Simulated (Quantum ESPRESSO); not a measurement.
# Tuning a hybrid functional on GaAs

Aim: the gap of GaAs for a series of mixing parameters, and the slope.

Main program and level: Quantum ESPRESSO 7.5; DFT PBE, scalar-relativistic, plane waves, PseudoDojo norm-conserving pseudopotentials, table sr-pbe-0.4.1-standard, in the first sound run; inputs show where later runs differ.

Report form: the programs' logs are mostly left out.

**1. The structure**

The structure is cubic, space group F-43m (No. 216). Conventional cell: a = 5.654 Å, b = 5.654 Å, c = 5.654 Å, α = 90.00°, β = 90.00°, γ = 90.00°. Nearest to Ga lie 4 As at 2.45 Å. Nearest to As lie 4 Ga at 2.45 Å. Farther neighbours are not listed.

Coordinates:

```cif
data_structure
_symmetry_space_group_name_H-M 'F-43m'
_symmetry_Int_Tables_number 216
_cell_length_a 5.6537
_cell_length_b 5.6537
_cell_length_c 5.6537
_cell_angle_alpha 90.000
_cell_angle_beta 90.000
_cell_angle_gamma 90.000
_cell_volume 180.72
loop_
_atom_site_label
_atom_site_type_symbol
_atom_site_symmetry_multiplicity
_atom_site_Wyckoff_symbol
_atom_site_fract_x
_atom_site_fract_y
_atom_site_fract_z
_atom_site_occupancy
Ga1 Ga 4 a 0.00000 0.00000 0.00000 1
As1 As 4 c 0.25000 0.25000 0.25000 1
```

**2. Ground state**

The semilocal ground state, on a finer mesh, as the point of departure.

scf.in reads:

```
&control
   calculation = 'scf'
   prefix = 'x'
   outdir = './tmp'
   pseudo_dir = './pseudo'
   tprnfor = .true.
   tstress = .true.
/
&system
   ibrav = 0
   nat = 2
   ntyp = 2
   ecutwfc = 84.0
   occupations = 'fixed'
   nbnd = 16
/
&electrons
   conv_thr = 1.0d-12
   mixing_beta = 0.7
   electron_maxstep = 100
/
ATOMIC_SPECIES
 Ga     69.7230  Ga.upf
 As     74.9216  As.upf
CELL_PARAMETERS angstrom
     0.000000000    2.826850000    2.826850000
     2.826850000    0.000000000    2.826850000
     2.826850000    2.826850000    0.000000000
ATOMIC_POSITIONS crystal
 Ga     0.000000000   0.000000000   0.000000000
 As     0.750000000   0.750000000   0.750000000
K_POINTS automatic
 12 12 12 0 0 0
```

On the command line:

```sh
$ OMP_NUM_THREADS=1 mpirun -n 4 pw.x -nk 4 -in scf.in > scf.out
```

Wall time 26 s (4 MPI ranks of Arm Neoverse V1, shared host); peak memory 0.09 GiB; 1.7 min of CPU time.

This step gave:

| Item | Value |
| --- | --- |
| free energy | -4967.8374 eV |
| energy per atom | -2483.9187 eV |
| volume per atom | 22.59 Å³ |
| pressure | 3.401 GPa |
| gap on the ground-state mesh | 0.5165 eV |

At this level the gap is 0.52 eV on the k-mesh of the self-consistent run, which can miss the band edges.

**3. Hybrid run, α = 0.01**

A share α of the semilocal exchange (in the screened form, of its short-range part) is replaced by exact exchange; cell, mesh and files are the same in all hybrid runs, which are listed by α.

This step: DFT PBE0-type hybrid, scalar-relativistic, plane waves, PseudoDojo norm-conserving pseudopotentials, table sr-pbe-0.4.1-standard (Quantum ESPRESSO 7.5).

Changes to scf.in since step 2:

```diff
@@ -5,4 +5,4 @@
    pseudo_dir = './pseudo'
-   tprnfor = .true.
-   tstress = .true.
+   tprnfor = .false.
+   tstress = .false.
 /
@@ -13,7 +13,13 @@
    ecutwfc = 84.0
+   input_dft = 'pbe0'
    occupations = 'fixed'
    nbnd = 16
+   nqx1 = 6
+   nqx2 = 6
+   nqx3 = 6
+   ecutfock = 126
+   exx_fraction = 0.01
 /
 &electrons
-   conv_thr = 1.0d-12
+   conv_thr = 1.0d-08
    mixing_beta = 0.7
@@ -32,2 +38,2 @@
 K_POINTS automatic
- 12 12 12 0 0 0
+ 6 6 6 0 0 0
```

The job ended after 7.7 min (4 MPI ranks; peak memory 1.1 GiB; 31 min of CPU time).

Numbers from this step:

- free energy: -4960.4345 eV
- energy per atom: -2480.2173 eV
- gap on the mesh of this run: 0.5609 eV

At α = 0.01 the gap is 0.561 eV.

**4. Hybrid run, α = 0.05**

The geometry of step 3 again, with the exact exchange changed.

Changes to scf.in since step 3:

```diff
@@ -20,3 +20,3 @@
    ecutfock = 126
-   exx_fraction = 0.01
+   exx_fraction = 0.05
 /
```

Wall time 10 min (4 MPI ranks); peak memory 1.1 GiB; 40 min of CPU time.

At α = 0.05 the gap is 0.753 eV, +192 meV from α = 0.01.

**5. Hybrid run, α = 0.1**

The geometry of step 4 again, with the exact exchange changed.

Changes to scf.in since step 4:

```diff
@@ -20,3 +20,3 @@
    ecutfock = 126
-   exx_fraction = 0.05
+   exx_fraction = 0.1
 /
```

Run time: 13 min. Hardware: 4 MPI ranks; peak memory 1.1 GiB.

At α = 0.1 the gap is 1.002 eV, +249 meV from α = 0.05.

**6. Hybrid run, α = 0.15**

The geometry of step 5 again, with the exact exchange changed.

Changes to scf.in since step 5:

```diff
@@ -20,3 +20,3 @@
    ecutfock = 126
-   exx_fraction = 0.1
+   exx_fraction = 0.15
 /
```

The job ended after 13 min (4 MPI ranks; peak memory 1.1 GiB; 50 min of CPU time).

At α = 0.15 the gap is 1.260 eV, +258 meV from α = 0.1.

**7. Hybrid run, α = 0.2**

Against step 6, at the same geometry, the exact exchange changes.

Changes to scf.in since step 6:

```diff
@@ -20,3 +20,3 @@
    ecutfock = 126
-   exx_fraction = 0.15
+   exx_fraction = 0.2
 /
```

Wall time 15 min (4 MPI ranks); peak memory 1.1 GiB; 61 min of CPU time.

At α = 0.2 the gap is 1.526 eV, +266 meV from α = 0.15.

**8. Hybrid run, α = 0.25**

Against step 7, at the same geometry, the exact exchange changes.

Changes to scf.in since step 7:

```diff
@@ -20,3 +20,3 @@
    ecutfock = 126
-   exx_fraction = 0.2
+   exx_fraction = 0.25
 /
```

The job ended after 18 min (4 MPI ranks; peak memory 1.1 GiB).

At α = 0.25 the gap is 1.801 eV, +275 meV from α = 0.2.

**9. Hybrid run, α = 0.3**

Against step 8, at the same geometry, the exact exchange changes.

Changes to scf.in since step 8:

```diff
@@ -20,3 +20,3 @@
    ecutfock = 126
-   exx_fraction = 0.25
+   exx_fraction = 0.3
 /
```

The job ended after 18 min (4 MPI ranks; peak memory 1.1 GiB).

At α = 0.3 the gap is 2.083 eV, +282 meV from α = 0.25.

**10. Hybrid run, α = 0.35**

The geometry of step 9 again, with the exact exchange changed.

Changes to scf.in since step 9:

```diff
@@ -20,3 +20,3 @@
    ecutfock = 126
-   exx_fraction = 0.3
+   exx_fraction = 0.35
 /
```

Run time: 20 min. Hardware: 4 MPI ranks; peak memory 1.1 GiB.

At α = 0.35 the gap is 2.374 eV, +290 meV from α = 0.3.

**11. Hybrid run, α = 0.4**

The geometry of step 10 again, with the exact exchange changed.

Changes to scf.in since step 10:

```diff
@@ -20,3 +20,3 @@
    ecutfock = 126
-   exx_fraction = 0.35
+   exx_fraction = 0.4
 /
```

Run time: 24 min. Hardware: 4 MPI ranks; peak memory 1.1 GiB; 1.6 h of CPU time.

At α = 0.4 the gap is 2.671 eV, +298 meV from α = 0.35.

**12. Hybrid run, α = 0.45**

Against step 11, at the same geometry, the exact exchange changes.

Changes to scf.in since step 11:

```diff
@@ -20,3 +20,3 @@
    ecutfock = 126
-   exx_fraction = 0.4
+   exx_fraction = 0.45
 /
```

It took 23 min on 4 MPI ranks; peak memory 1.1 GiB; 1.5 h of CPU time.

At α = 0.45 the gap is 2.976 eV, +305 meV from α = 0.4.

**13. Results**

| Item | Value |
| --- | --- |
| α = 0.01 | gap 0.561 eV |
| α = 0.05 | gap 0.753 eV |
| α = 0.1 | gap 1.002 eV |
| α = 0.15 | gap 1.260 eV |
| α = 0.2 | gap 1.526 eV |
| α = 0.25 | gap 1.801 eV |
| α = 0.3 | gap 2.083 eV |
| α = 0.35 | gap 2.374 eV |
| α = 0.4 | gap 2.671 eV |
| α = 0.45 | gap 2.976 eV |

In words: The gap grows almost linearly with the share α of exact exchange: E_g = 0.46 eV + 5.49 eV · α, with a largest miss of 46 meV. A measured value of 1.42 eV (direct gap E0 at Gamma from PR; arxiv:0805.2212) is met at α ≈ 0.18. That share also absorbs what the calculation lacks: zero-point and thermal shifts, excitons and spin–orbit coupling. The exchange is unscreened, so its long-range part is mixed in too and converges slowly with the mesh. The gap is read on the 6×6×6 mesh, with exchange summed on 6×6×6 points; an extremum off the mesh would lower it, and a coarse exchange sum shifts gap and slope. Total energies of these runs are not comparable with the semilocal one. The pseudopotentials and their core corrections were made with PBE. Spin–orbit coupling is left out.

[Launcher and loader lines and one remark on files are left out of these logs.]

[Logs are printed without paths, hosts, clocks, repeated set-up lines and the standing remarks that a program may print on its own settings, such as how far it seeks lower states.]

[Hosts, paths, dates, database ids (printed as entryN), source tags and the programs' standing remarks are cut or masked in the printed files.]
